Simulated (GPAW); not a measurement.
# Energy-loss spectra of RbBr at finite momentum

What would EELS show for RbBr at finite q? The cell comes from an older database entry, whose edges can differ from later determinations, mostly by under a per cent.

Calculated with GPAW 26.7.0; DFT, PBE, plane-wave PAW (GPAW data sets), scalar-relativistic, RPA, finite momentum transfer.

This is a report of a sequence of runs, with most program output left out.

The database entry behind the starting cell differs from later determinations by our own check (about 0.5 % short), so it need not match the best structure at ambient conditions.

## Step 1: Starting point

The structure is cubic, space group Fm-3m (No. 225). The conventional cell has a = 6.854 Å, b = 6.854 Å, c = 6.854 Å, α = 90.00°, β = 90.00°, γ = 90.00°. Nearest to Rb lie 6 Br at 3.43 Å. Br has 6 Rb at 3.43 Å nearest. Farther neighbours and most contacts between anions are not listed.

## Step 2: Ground state

The self-consistent density comes first; it also tells whether there is a gap, which decides the occupations and the need for a Drude term.

This step: DFT, PBE, plane-wave PAW (GPAW data sets), scalar-relativistic, ground state (GPAW 26.7.0).

File gs.py:

```python
from ase import Atoms
from ase.dft.bandgap import bandgap
from gpaw import GPAW, PW, FermiDirac

atoms = Atoms(['Rb', 'Br'],
              cell=[[0.000000000000, 3.427000000000, 3.427000000000],
                    [3.427000000000, 0.000000000000, 3.427000000000],
                    [3.427000000000, 3.427000000000, 0.000000000000]],
              scaled_positions=[[0.000000000000, 0.000000000000, 0.000000000000],
                                [0.500000000000, 0.500000000000, 0.500000000000]],
              pbc=[True, True, True])
atoms.calc = GPAW(mode=PW(500), xc='PBE', kpts={'size': (6, 6, 6), 'gamma': True},
                  occupations=FermiDirac(0.05), maxiter=150, txt='gs.txt')
print('energy (eV)', atoms.get_potential_energy())
print('Fermi level (eV)', atoms.calc.get_fermi_level())
print('valence electrons', atoms.calc.get_number_of_electrons())
print('gap (eV)', bandgap(atoms.calc, output=None)[0])
print('direct gap (eV)', bandgap(atoms.calc, direct=True, output=None)[0])
atoms.calc.write('gs.gpw')
```

Command:

```
$ OMP_NUM_THREADS=1 python gs.py
```

Elapsed: 5.8 s, on 1 thread of Arm Neoverse V1, shared host; peak memory 0.15 GiB.

This step gave:

```
energy                 : -6.049 eV
Fermi energy           : 1.657 eV
gap on the k-mesh      : 4.368 eV
direct gap on the mesh : 4.368 eV
electrons              : 16
```

There is a gap, 4.37 eV on this mesh (points off the mesh can give less).

## Step 3: Bands for the response

At the fixed density, many empty bands are solved on the mesh of the response, since the spectrum sums over them.

This step: DFT, PBE, plane-wave PAW (GPAW data sets), scalar-relativistic, bands at fixed density (GPAW 26.7.0).

File nscf.py:

```python
from ase.dft.bandgap import bandgap
from gpaw import GPAW, FermiDirac

calc = GPAW('gs.gpw').fixed_density(kpts={'size': (9, 9, 9), 'gamma': True}, nbands=72, convergence={'bands': 66},
                                    occupations=FermiDirac(0.001), txt='nscf.txt')
print('gap (eV)', bandgap(calc, output=None)[0])
print('direct gap (eV)', bandgap(calc, direct=True, output=None)[0])
print('top band over the Fermi level (eV)', min(calc.get_eigenvalues(kpt=k)[65] for k in range(len(calc.get_ibz_k_points()))) - calc.get_fermi_level())
calc.write('full.gpw', mode='all')
```

Command:

```
$ OMP_NUM_THREADS=1 python nscf.py
```

Wall time 2.8 min (1 thread); peak memory 0.24 GiB.

## Step 4: Loss at finite momentum

The inverse dielectric function at finite momentum is what electrons and inelastic X-rays measure.

This step: DFT, PBE, plane-wave PAW (GPAW data sets), scalar-relativistic, RPA, finite momentum transfer (GPAW 26.7.0).

File eels.py:

```python
import numpy as np
from gpaw.response.df import DielectricFunction

df = DielectricFunction('full.gpw', frequencies={'type': 'nonlinear', 'domega0': 0.03, 'omega2': 8},
                        ecut=50,
                        eta=0.15,
                        nbands=66,
                        txt='df.txt')
for i, q_c in enumerate([[0.1111111111, 0.0000000000, 0.0000000000], [0.2222222222, 0.0000000000, 0.0000000000], [0.3333333333, 0.0000000000, 0.0000000000], [0.4444444444, 0.0000000000, 0.0000000000]]):
    df.get_eels_spectrum(xc='RPA', q_c=np.array(q_c), filename=f'eels_{i}.csv')
```

Command:

```
$ OMP_NUM_THREADS=1 python eels.py
```

Wall time 92 s (1 thread); peak memory 0.33 GiB.

Numbers from this step:

| Item | Value |
| --- | --- |
| centre of weight of the strongest loss peak in the window | 22.81 eV |

The loss function −Im 1/ε(q,E) has structure finer than the step of the table below, so its rows give means over 2 eV, whole bins alone (the curve runs from 0 to 36 eV). Peaks (eV: height): q = 0.18 Å⁻¹ 11.3: 0.778, 18.7: 0.741, 21.9: 1.08, 24.3: 0.929; q = 0.35 Å⁻¹ 11.3: 0.734, 18.6: 0.741, 21.9: 1.03, 24.8: 0.924; q = 0.53 Å⁻¹ 18.6: 0.730, 20.3: 0.703, 21.9: 0.956, 24.7: 0.894; q = 0.71 Å⁻¹ 16.5: 0.671, 18.6: 0.716, 21.9: 0.888, 24.7: 0.832.

The momentum lies along (-0.58, 0.58, 0.58). Table of loss function −Im 1/ε(q,E) by energy loss; means over each step:

| energy loss (eV) | q = 0.18 Å⁻¹ | q = 0.35 Å⁻¹ | q = 0.53 Å⁻¹ | q = 0.71 Å⁻¹ |
| --- | --- | --- | --- | --- |
| 2 | 0.00218 | 0.00200 | 0.00177 | 0.00154 |
| 4 | 0.0154 | 0.0106 | 0.00664 | 0.00478 |
| 6 | 0.0947 | 0.0843 | 0.0679 | 0.0506 |
| 8 | 0.245 | 0.233 | 0.212 | 0.186 |
| 10 | 0.395 | 0.374 | 0.338 | 0.292 |
| 12 | 0.682 | 0.640 | 0.578 | 0.500 |
| 14 | 0.292 | 0.301 | 0.307 | 0.302 |
| 16 | 0.489 | 0.505 | 0.524 | 0.535 |
| 18 | 0.620 | 0.623 | 0.618 | 0.611 |
| 20 | 0.632 | 0.629 | 0.616 | 0.598 |
| 22 | 0.805 | 0.787 | 0.760 | 0.735 |
| 24 | 0.797 | 0.783 | 0.754 | 0.712 |
| 26 | 0.675 | 0.654 | 0.633 | 0.611 |
| 28 | 0.540 | 0.538 | 0.536 | 0.528 |
| 30 | 0.550 | 0.552 | 0.554 | 0.548 |
| 32 | 0.457 | 0.460 | 0.465 | 0.460 |
| 34 | 0.333 | 0.337 | 0.347 | 0.351 |

## Step 5: Outcome

```json
{
  "centre of weight of the strongest loss peak in the window (loss at finite momentum, q = 0.18 per Å)": "22.8 eV"
}
```

**Reading.** At q = 0.18 Å⁻¹ the loss function has distinct maxima near 11.3 eV, 18.7 eV, 21.9 eV and 24.4 eV. Loss at finite momentum: the centre of weight of the main loss peak, taken over the points above half height, moves from 22.8 eV at q = 0.18 Å⁻¹ to 22.9 eV at 0.53 Å⁻¹. Heights and fine structure depend on the k-mesh and the broadening typed. The window ends at 36 eV, and stronger loss can lie above it. Excitons are missing, and the PBE gap shifts the onset of loss.

[Machine, clock and banner lines and Python warnings are left out of the logs.]

[Logs are printed without paths, hosts, clocks, repeated set-up lines and the standing remarks that a program may print on its own settings, such as how far it seeks lower states.]

[Hosts, paths, dates, database ids (printed as entryN), source tags and the programs' standing remarks are cut or masked in the printed files.]
